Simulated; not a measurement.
Computed results, one entry a study.

```cif
data_hf
_symmetry_space_group_name_H-M 'P6_3/mmc'
_symmetry_Int_Tables_number 194
_cell_length_a 3.2044
_cell_length_b 3.2044
_cell_length_c 5.0726
_cell_angle_alpha 90.000
_cell_angle_beta 90.000
_cell_angle_gamma 120.000
_cell_volume 45.11
loop_
_atom_site_label
_atom_site_type_symbol
_atom_site_symmetry_multiplicity
_atom_site_Wyckoff_symbol
_atom_site_fract_x
_atom_site_fract_y
_atom_site_fract_z
_atom_site_occupancy
Hf1 Hf 2 c 0.33333 0.66667 0.25000 1
_calc_subject 'Tc of Hf (P6_3/mmc) from its phonons'
_calc_method 'DFT PBE, scalar-relativistic, plane waves, PAW'
_calc_program 'unnamed code'
_calc_settings_of_one_run 'cutoff 420 eV, 9×9×6 k-mesh, Methfessel-Paxton occupations, smearing width 0.2 eV, 18×18×8 scattering mesh, 3×3×2 q-mesh'
_calc_cost '8 runs, 19 min in all on 4 threads of Arm Neoverse V2, shared host (the runs of this entry)'
_calc_notes 'The resistivity is not converged: the component that moves most changes by 31 % between the two finest meshes at 300 K. No spin–orbit coupling, which matters for Hf. By the run’s own test λ is not converged in the fine mesh: it moves by 14 % between the two finest. The run’s transport test calls it not converged in the mesh; ρ(300 K) moves by 31 % in the component that moves most. μ* is a typed number, phonons are harmonic, and spin fluctuations are left out; at μ* = 0.13 McMillan’s formula turns 1 % in λ into about 8.2 % in Tc.'
_calc_meshes 'q 3×3×2, k 9×9×6, scattering 18×18×8'
_calc_coupling_constant_lambda '0.390'
_calc_log_mean_phonon_energy_omega_log '10.9 meV'
_calc_allen_dynes_tc_at_mu_star_0p1 '0.464 K'
_calc_allen_dynes_tc_at_mu_star_0p13 '0.191 K'
_calc_anisotropic_eliashberg_tc_at_mu_star_0p1 '0.457 K'
_calc_anisotropic_eliashberg_tc_at_mu_star_0p13 '0.191 K'
```

[Logs are printed without paths, hosts, clocks, repeated set-up lines and the standing remarks that a program may print on its own settings, such as how far it seeks lower states.]

[Hosts, paths, dates, database ids (printed as entryN), source tags and the programs' standing remarks are cut or masked in the printed files.]
